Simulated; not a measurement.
# Charge state 0 of V_Ca in CaI2 (P-3m1)

One charge state (0) of a vacancy in CaI2 (P-3m1), run in a cell of 54 host atoms with 1 Ca taken out.

Method: plane-wave PAW DFT, PBEsol and PBEsol with spin-orbit coupling; relaxation and single points of a defect supercell.

### Step 1. The starting structure

The cell holds 53 atoms: 17 Ca and 36 I. Cell: a = 13.280 Å, b = 13.280 Å, c = 14.289 Å, α = 90.0°, β = 90.0°, γ = 120.0°. It derives from CaI2 (space group P-3m1). Nearest the centre at fractional (0.667, 0.667, 0.500): I47 at 3.11 Å, I33 at 3.11 Å, I51 at 3.11 Å, I29 at 3.11 Å, I52 at 3.11 Å, I27 at 3.11 Å, Ca16 at 4.43 Å, Ca46 at 4.43 Å.

As a file:

```xyz
53
Lattice="13.2795 0.0000 0.0000 -6.6398 11.5004 0.0000 0.0000 0.0000 14.2886" Properties=species:S:1:pos:R:3 pbc="T T T"
Ca    0.0000    0.0000    0.0000
I     0.0000    2.5556    1.7655
I     2.2133    1.2778    5.3788
Ca    0.0000    0.0000    7.1443
I     0.0000    2.5556    8.9098
I     2.2133    1.2778   12.5231
Ca   -2.2133    3.8335    0.0000
I    -2.2133    6.3891    1.7655
I     0.0000    5.1113    5.3788
Ca   -2.2133    3.8335    7.1443
I    -2.2133    6.3891    8.9098
I     0.0000    5.1113   12.5231
Ca   -4.4265    7.6669    0.0000
I    -4.4265   10.2226    1.7655
I    -2.2133    8.9448    5.3788
Ca   -4.4265    7.6669    7.1443
I    -4.4265   10.2226    8.9098
I    -2.2133    8.9448   12.5231
Ca    4.4265    0.0000    0.0000
I     4.4265    2.5556    1.7655
I     6.6398    1.2778    5.3788
Ca    4.4265    0.0000    7.1443
I     4.4265    2.5556    8.9098
I     6.6398    1.2778   12.5231
Ca    2.2133    3.8335    0.0000
I     2.2133    6.3891    1.7655
I     4.4265    5.1113    5.3788
Ca    2.2133    3.8335    7.1443
I     2.2133    6.3891    8.9098
I     4.4265    5.1113   12.5231
Ca    0.0000    7.6669    0.0000
I     0.0000   10.2226    1.7655
I     2.2133    8.9448    5.3788
Ca    0.0000    7.6669    7.1443
I     0.0000   10.2226    8.9098
I     2.2133    8.9448   12.5231
Ca    8.8530    0.0000    0.0000
I     8.8530    2.5556    1.7655
I    11.0663    1.2778    5.3788
Ca    8.8530    0.0000    7.1443
I     8.8530    2.5556    8.9098
I    11.0663    1.2778   12.5231
Ca    6.6398    3.8335    0.0000
I     6.6398    6.3891    1.7655
I     8.8530    5.1113    5.3788
Ca    6.6398    3.8335    7.1443
I     6.6398    6.3891    8.9098
I     8.8530    5.1113   12.5231
Ca    4.4265    7.6669    0.0000
I     4.4265   10.2226    1.7655
I     6.6398    8.9448    5.3788
I     4.4265   10.2226    8.9098
I     6.6398    8.9448   12.5231
```

Screening for the image-charge correction: ε∞ = (3.92, 3.92, 3.49), ε0 = (6.75, 6.75, 4.08), computed on the host (DFPT, PBEsol).

The cell's shortest repeat is 13.3 Å.

### Step 2. Geometry, PBEsol

Random displacements of about 0.05 Å break the site symmetry at the start, so that the relaxation can reach a distorted minimum if there is one. Forces are taken at the zone centre alone.

Contents of q0.relax/input.yaml:

```yaml
crystal:
  lattice:
    - [4.42650972, 3.0e-08, 0.0]
    - [-2.21325488, 3.83346985, 0.0]
    - [0.0, 0.0, 7.14429217]
  atoms:
    - { symbol: Ca, position: [0.0, 0.0, 0.0] }
    - { symbol: I, position: [0.333333, 0.666667, 0.24712] }
    - { symbol: I, position: [0.666667, 0.333333, 0.75288] }
  supercell: [3, 3, 2]
  defects: [{ vacancy: 51 }]
basis:
  ecutwfc: 420
  xc_grid: 2
hamiltonian:
  xc: pbesol
  pseudopotentials: { kind: paw, paw: { folder: soft_1 }, xc_functional: pbe }
kpoints:
  mp_grid: { grid: [1, 1, 1] }
scf:
  occupations: { method: fixed }
  max_iter: 100
output:
  forces: true
  charged_corrections:
    epsilon: [3.92, 3.92, 3.49]
    static_epsilon: [6.75, 6.75, 4.08]
    defect_position: [0.666667, 0.666667, 0.5]
relax:
  f_tol: 0.02
  max_steps: 60
  random_displacement: { amplitude: 0.05, seed: 357 }
checkpoint:
  write: "../q0.relax.run"
  compress: false
  write_wavefunctions: true
  write_every: 100000
```

Command:

```sh
$ dft run input.yaml --threads 6 --pin off --max-ram 65945MiB --backend cuda --events-out ev --progress --plain --runs-dir out
```

Numbers of over 12 decimals in the logs are rounded to 6 here.

The program printed:

```text
[... repeated set-up lines and file paths are left out, and long positions are rounded to six places ...]
Engine: dft, x86_64-unknown-linux-gnu
Pseudopotentials: kind: paw
Pseudopotential: Ca, paw, valence charge 10, recommended cutoff 420 eV (normal), soft_1/Ca.paw
Pseudopotential: I, paw, valence charge 17, recommended cutoff 420 eV (normal), soft_1/I.paw
Functional definition: PBEsol
  exchange = pbesol_x
  correlation = pbesol_c
device memory: the entry about to start is reckoned to put 4.8 GiB on a device that reports 78.6 GiB free
GPU FFT provider: cuFFT
GPU libraries: cuBLAS 13.8.2, cuFFT 12.4.0, cuSOLVER 12.3.4
Crystal: 53 atoms, lattice volume = 2182.153 Å³
Basis set: ecut = 420 eV, 42707 PW (Γ), exchange–correlation on 180×180×192 points (8 copies of the dense FFT grid, shifted against one another)
Bands: 470, of which v1, the nominal top of the filled ones, is band 391 counted from 1 (390 counted from 0)
Symmetry: 1 space group operations
k-points: 1
Non-local potential: Ca, projectors of the file, l = 0: 3, l = 1: 2, l = 2: 2
Non-local potential: I, projectors of the file, l = 0: 2, l = 1: 2, l = 2: 2, l = 3: 1
PAW form: soft (Blöchl's): semilocal exchange-correlation on the pseudo side does not see the compensation charge
PAW frozen core: Ca, regenerated for the run's functional, and the local potential with it (the file was generated under x = pbe(κ = 0.804, μ = 0.219515), c = pbe(β = 0.066725))
PAW frozen core: I, regenerated for the run's functional, and the local potential with it (the file was generated under x = pbe(κ = 0.804, μ = 0.219515), c = pbe(β = 0.066725))
PAW one-centre angular grid: Ca, 110 points (default); XC on 64 Gauss nodes
PAW one-centre angular grid: I, 590 points (default); XC on 64 Gauss nodes
Initial density: superposition of atomic densities (chi_scale 0.1, normalization cell), built separately for each of the 2 bonded fragments (scf.initial_density.interfragment_charge_transfer: auto; true builds it for the cell as a whole; [...]
Initial wavefunctions: pseudopotential atomic-orbital guess
GPU buffer pool allocated for 777600 grid points (all kernels)
GPU transforms: local potential and band sums: pruned to the plane-wave sphere, on 90×90×96
Functional: x = pbesol(κ = 0.804, μ = 0.123457), c = pbesol(β = 0.046)
SCF iter   1: F=—  HF=-298227.149575 eV  |F-HF|=—  |Δ(HF+E_count)|=         —  Δρ=8.80e-2  dr2=6.84e2  ethr=3.10e-3  ⟨swp⟩=11.0  Hψ=1679  notcnv=0  defer=74
preconditioner: auto → Resta (q_TF=auto, 2.299 Å⁻¹)  ε∞=4.3  [insulator: Δε(μ)=0.030 eV  Ē_g=7.414 eV  n_scr=442 (ndim 8)  ℏωp=13.4 eV  f_vac=0.091  ε∞_Penn≈4.3]
SCF iter   2: F=—  HF=-298145.199378 eV  |F-HF|=—  |Δ(HF+E_count)|=    8.20e1  Δρ=2.06e-2  dr2=2.38e1  ethr=3.10e-3  ⟨swp⟩=8.0  Hψ=1721  notcnv=0  defer=74
SCF iter   3: F=—  HF=-298140.275082 eV  |F-HF|=—  |Δ(HF+E_count)|=    4.92e0  Δρ=1.07e-2  dr2=6.50e0  ethr=3.05e-3  ⟨swp⟩=4.0  Hψ=694  notcnv=0  defer=72
SCF iter   4: F=—  HF=-298139.421561 eV  |F-HF|=—  |Δ(HF+E_count)|=   8.54e-1  Δρ=6.90e-3  dr2=2.96e0  ethr=8.31e-4  ⟨swp⟩=5.0  Hψ=646  notcnv=0  defer=77
SCF iter   5: F=—  HF=-298139.443812 eV  |F-HF|=—  |Δ(HF+E_count)|=   2.23e-2  Δρ=6.86e-3  dr2=3.99e0  ethr=3.78e-4  ⟨swp⟩=3.0  Hψ=589  notcnv=0  defer=77
SCF iter   6: F=—  HF=-298139.432968 eV  |F-HF|=—  |Δ(HF+E_count)|=   1.08e-2  Δρ=7.45e-3  dr2=5.22e0  ethr=3.78e-4  ⟨swp⟩=2.0  Hψ=509  notcnv=0  defer=76
SCF iter   7: F=—  HF=-298139.320422 eV  |F-HF|=—  |Δ(HF+E_count)|=   1.13e-1  Δρ=6.25e-3  dr2=3.17e0  ethr=3.78e-4  ⟨swp⟩=2.0  Hψ=533  notcnv=0  defer=73
SCF iter   8: F=—  HF=-298139.273446 eV  |F-HF|=—  |Δ(HF+E_count)|=   4.70e-2  Δρ=6.48e-3  dr2=3.49e0  ethr=3.78e-4  ⟨swp⟩=2.0  Hψ=399  notcnv=0  defer=73
SCF iter   9: F=—  HF=-298139.245899 eV  |F-HF|=—  |Δ(HF+E_count)|=   2.75e-2  Δρ=5.63e-3  dr2=2.67e0  ethr=3.78e-4  ⟨swp⟩=2.0  Hψ=399  notcnv=0  defer=74
[...]
SCF iter  94: F=—  HF=-298139.142316 eV  |F-HF|=—  |Δ(HF+E_count)|=   5.80e-4  Δρ=2.22e-3  dr2=2.27e-1  ethr=2.59e-5  ⟨swp⟩=1.0  Hψ=398  notcnv=0  defer=73
SCF iter  95: F=—  HF=-298139.142955 eV  |F-HF|=—  |Δ(HF+E_count)|=   6.38e-4  Δρ=2.74e-3  dr2=3.11e-1  ethr=2.59e-5  ⟨swp⟩=1.0  Hψ=398  notcnv=0  defer=73
SCF iter  96: F=—  HF=-298139.143611 eV  |F-HF|=—  |Δ(HF+E_count)|=   6.56e-4  Δρ=2.80e-3  dr2=3.33e-1  ethr=2.59e-5  ⟨swp⟩=2.0  Hψ=399  notcnv=0  defer=76
SCF iter  97: F=—  HF=-298139.145480 eV  |F-HF|=—  |Δ(HF+E_count)|=   1.87e-3  Δρ=2.80e-3  dr2=4.44e-1  ethr=2.59e-5  ⟨swp⟩=2.0  Hψ=457  notcnv=0  defer=73
SCF iter  98: F=—  HF=-298139.140733 eV  |F-HF|=—  |Δ(HF+E_count)|=   4.75e-3  Δρ=3.16e-3  dr2=5.56e-1  ethr=2.59e-5  ⟨swp⟩=2.0  Hψ=875  notcnv=0
SCF iter  99: F=—  HF=-298139.143328 eV  |F-HF|=—  |Δ(HF+E_count)|=   2.60e-3  Δρ=3.79e-3  dr2=8.84e-1  ethr=2.59e-5  ⟨swp⟩=1.0  Hψ=872  notcnv=0
SCF iter 100: F=—  HF=-298139.139918 eV  |F-HF|=—  |Δ(HF+E_count)|=   3.41e-3  Δρ=3.44e-3  dr2=6.17e-1  ethr=2.59e-5  ⟨swp⟩=1.0  Hψ=872  notcnv=0
Error: did not converge after 100 iterations: dr2 = 6.17e-1 (threshold 1.00e-5), under the density mixer `msr1`, which `scf.mixing.algorithm: auto` chose by the deck's other keys (type `scf.mixing.algorithm: msr1` to keep it); [...]
```

It took 5.3 s on 1 × NVIDIA H100 80GB HBM3 with 6 threads of AMD EPYC 7R13 (Zen 3), shared host; peak memory 1.2 GiB.

Residual by cycle:

cycle, log10 residual and a bar from the least value:
```
        1        2.8 ##############################
       10        0.3 #######
       19       -0.2 ###
       28       -0.3 ##
       37        0.0 #####
       46       -0.1 ####
       55       -0.1 ####
       64       -0.4 #
       73       -0.6 
       82       -0.4 ##
       91       -0.4 #
      100       -0.2 ###
```

The run stopped without converging, so none of its numbers is a property of the system.

After 100 cycles the residual stands at 0.62, against 0.40 at cycle 51 and a least value of 0.20. The cap of 100 cycles in the input ended the loop.

The program's message: “Error: did not converge after 100 iterations: dr2 = 6.17e-1 (threshold 1.00e-5), under the density mixer `msr1`, which `scf.mixing.algorithm: auto` chose by the deck's other keys (type `scf.mixing.alg …”

### Step 3. Relaxing the atoms

Each atom starts 0.05 Å or so off its site in a random direction: a symmetric start keeps its symmetry, and would miss off-centre moves and Jahn–Teller distortions. Forces are taken at the zone centre alone.

The mend: a small smearing, so that levels that cross can share an electron.

q0.relax_smeared/input.yaml, as its differences from q0.relax/input.yaml of step 2:

```diff
@@ -20,3 +20,3 @@
 scf:
-  occupations: { method: fixed }
+  occupations: { method: fermi_dirac, width: 0.01 }
   max_iter: 100
@@ -33,3 +33,3 @@
 checkpoint:
-  write: "../q0.relax.run"
+  write: "../q0.relax_smeared.run"
   compress: false
```

The program printed:

```text
[...]
GPU FFT provider: cuFFT
GPU libraries: cuBLAS 13.8.2, cuFFT 12.4.0, cuSOLVER 12.3.4
Crystal: 53 atoms, lattice volume = 2182.153 Å³
Basis set: ecut = 420 eV, 42707 PW (Γ), exchange–correlation on 180×180×192 points (8 copies of the dense FFT grid, shifted against one another)
Bands: 470, of which v1, the nominal top of the filled ones, is band 391 counted from 1 (390 counted from 0)
Symmetry: 1 space group operations
k-points: 1
[...]
GPU buffer pool allocated for 777600 grid points (all kernels)
[...]
SCF iter   1: F=—  HF=-298227.252655 eV  |F-HF|=—  |Δ(HF+E_count)|=         —  Δρ=9.04e-2  dr2=7.23e2  ethr=3.10e-3  ⟨swp⟩=12.0  Hψ=2685  notcnv=0  defer=4
[...]
SCF iter  27: F=-298139.180906 eV  HF=-298139.180912 eV  |F-HF|=5.45e-6  |Δ(HF+E_count)|=   6.76e-7  Δρ=8.72e-6  dr2=6.87e-6  ethr=1.28e-9  ⟨swp⟩=3.0  Hψ=881  notcnv=0
SCF 1 converged in 27 iterations: F = -298139.180906 eV  dr2 = 6.87e-6
[...]
relax step   1: F+E_penalty+E_count = -298139.18090625 eV  Δ(F+E_penalty+E_count) = +0.000e0 eV  max|allowed force component| = 4.386e-1 eV/Å  Δτ_max = 0.0000 Å  (27 SCF iters, dr2 threshold 1.00e-5 eV, accepted)
[... the SCF cycles and remarks between the steps are left out from here to the last step ...]
relax step   2: F+E_penalty+E_count = -298139.41550266 eV  Δ(F+E_penalty+E_count) = -2.346e-1 eV  max|allowed force component| = 1.831e-1 eV/Å  Δτ_max = 0.0939 Å  (14 SCF iters, dr2 threshold 1.20e-5 eV, accepted)
relax step   3: F+E_penalty+E_count = -298139.45631436 eV  Δ(F+E_penalty+E_count) = -4.081e-2 eV  max|allowed force component| = 7.685e-3 eV/Å  Δτ_max = 0.0816 Å  (15 SCF iters, dr2 threshold 2.10e-6 eV, accepted)
iter 1 solved again at ethr=2.09e-10 eV; its pass at ethr=3.10e-3 eV (dr2=1.63e-6 eV) is discarded
[...]
SCF iter   6: F=-298139.456315 eV  HF=-298139.456316 eV  |F-HF|=5.71e-8  |Δ(HF+E_count)|=   1.40e-8  Δρ=8.08e-7  dr2=6.49e-8  ethr=1.28e-11  ⟨swp⟩=4.0  Hψ=1055  notcnv=0
SCF 4 converged in 6 iterations: F = -298139.456315 eV  dr2 = 6.49e-8
relax step   4: F+E_penalty+E_count = -298139.45631548 eV  Δ(F+E_penalty+E_count) = -1.116e-6 eV  max|allowed force component| = 7.841e-3 eV/Å  Δτ_max = 0.0000 Å  (6 SCF iters, accepted)
NSCF: frozen V_eff on 1 k-points
the band table was solved once a step of the walk had ended and its energy, with any forces and stress, was formed, with the checks that follow a solve (2645 applications of the Hamiltonian). They found nothing against the state; [...]
SCF converged after 6 iterations
Free energy (F): -298139.456315 eV
[...]
Internal energy: -298139.413246 eV  (E = F + TS)
E sigma→0 (E₀):  -298139.434781 eV
Entropy (-TS):   -0.043070 eV (-0.813 meV/atom)
Fermi energy:    3.966380 eV
[...]
--- Forces (eV/Å), atoms counted from 1 ---
  atom   1  Ca    -0.00064582     0.00048062     0.00160500
  atom   2  I     -0.00105373     0.00008411    -0.00140535
  [... 24 atoms left out ...]
  atom  27  I     -0.00244704    -0.00107719     0.00695034
  atom  28  Ca     0.00541485     0.00473964    -0.00524999
  atom  29  I     -0.00273134    -0.00266502     0.00072772
  [... 3 atoms left out ...]
  atom  33  I     -0.00712626     0.00608738     0.00142935
  atom  34  Ca     0.00150529     0.00384159    -0.00784126
  [... 5 atoms left out ...]
  atom  40  Ca     0.00349758    -0.00457447     0.00028324
  [... 5 atoms left out ...]
  atom  46  Ca    -0.00125958     0.00215898    -0.00273673
  atom  47  I      0.00159313    -0.00589124     0.00155208
  [... 3 atoms left out ...]
  atom  51  I      0.00401630    -0.00178804     0.00277116
  atom  52  I     -0.00380653     0.00189459    -0.00113627
  [... 1 atom left out ...]
  max |Σ_I F_I| component: 5.52e-5 eV/Å
--- Band table (eV) ---
[...]
--- Relaxed structure (4 steps of the walk, 4 accepted, 0 SCFs on fresh bases) ---
  F+E_penalty+E_count = -298139.45631548 eV   max|allowed force component| = 7.841e-3 eV/Å
  atoms:
    - { symbol: Ca, position: [-0.001377, -0.001078, 0.000544] }
    - { symbol: I, position: [0.109666, 0.222337, 0.122329] }
    [... 24 atoms left out ...]
    - { symbol: I, position: [0.553451, 0.443908, 0.378936] }
    - { symbol: Ca, position: [0.334764, 0.335083, 0.500558] }
    - { symbol: I, position: [0.445011, 0.554374, 0.621064] }
    [... 3 atoms left out ...]
    - { symbol: I, position: [0.556448, 0.778004, 0.378651] }
    - { symbol: Ca, position: [0.337260, 0.666143, 0.500119] }
    [... 5 atoms left out ...]
    - { symbol: Ca, position: [0.666134, -0.002776, 0.499586] }
    [... 5 atoms left out ...]
    - { symbol: Ca, position: [0.665945, 0.337663, 0.500937] }
    - { symbol: I, position: [0.779056, 0.556075, 0.622898] }
    [... 3 atoms left out ...]
    - { symbol: I, position: [0.888094, 0.776667, 0.378529] }
    - { symbol: I, position: [0.775127, 0.886169, 0.619837] }
    [... 1 atom left out ...]
```

It took 8.7 s on 1 × NVIDIA H100 80GB HBM3 with 6 threads; peak memory 1.8 GiB; 11 s of CPU time.

The steps of the relaxation:

| step | energy less that of the first step (eV) | largest force component (eV/Å) |
| --- | --- | --- |
| 1 | 0.0000 | 0.4386 |
| 2 | -0.2346 | 0.1831 |
| 3 | -0.2754 | 0.0077 |
| 4 | -0.2754 | 0.0078 |

The atoms that moved most (Å, from the sites as typed, ahead of the random displacement, the mean shift of all atoms taken out):

| atom | dx | dy | dz | length |
| --- | --- | --- | --- | --- |
| Ca46 | -0.032 | 0.056 | 0.010 | 0.065 |
| I52 | -0.011 | -0.026 | -0.057 | 0.063 |
| Ca34 | 0.062 | 0.000 | -0.002 | 0.062 |
| Ca4 | -0.025 | -0.047 | -0.005 | 0.054 |
| I29 | 0.022 | -0.008 | -0.039 | 0.046 |
| Ca19 | -0.001 | 0.000 | 0.040 | 0.040 |
| Ca7 | -0.001 | -0.001 | -0.039 | 0.039 |
| Ca16 | -0.038 | 0.004 | 0.002 | 0.038 |

The largest force component ends at 0.0078 eV/Å, within the tolerance of 0.02 eV/Å. The energy fell by 0.28 eV, counted from the randomly displaced start.

Neighbours of the ideal centre at the end:

```
atom  distance (Å)
 I52         3.050
 I29         3.081
 I51         3.082
 I33         3.082
 I27         3.091
 I47         3.108
Ca46         4.364
 Ca4         4.365
Ca34         4.371
Ca16         4.382
Ca40         4.393
Ca28         4.405
```

[end of part 1 of 2]

[Logs are printed without paths, hosts, clocks, repeated set-up lines and the standing remarks that a program may print on its own settings, such as how far it seeks lower states.]

[Hosts, paths, dates, database ids (printed as entryN), source tags and the programs' standing remarks are cut or masked in the printed files.]

[A defect's name tells the site on which it was built; relaxed atoms can leave that site.]

[For some hosts the program warned that the k-mesh of the response run may be too coarse for force constants and the static dielectric constant; such warnings are not shown here.]
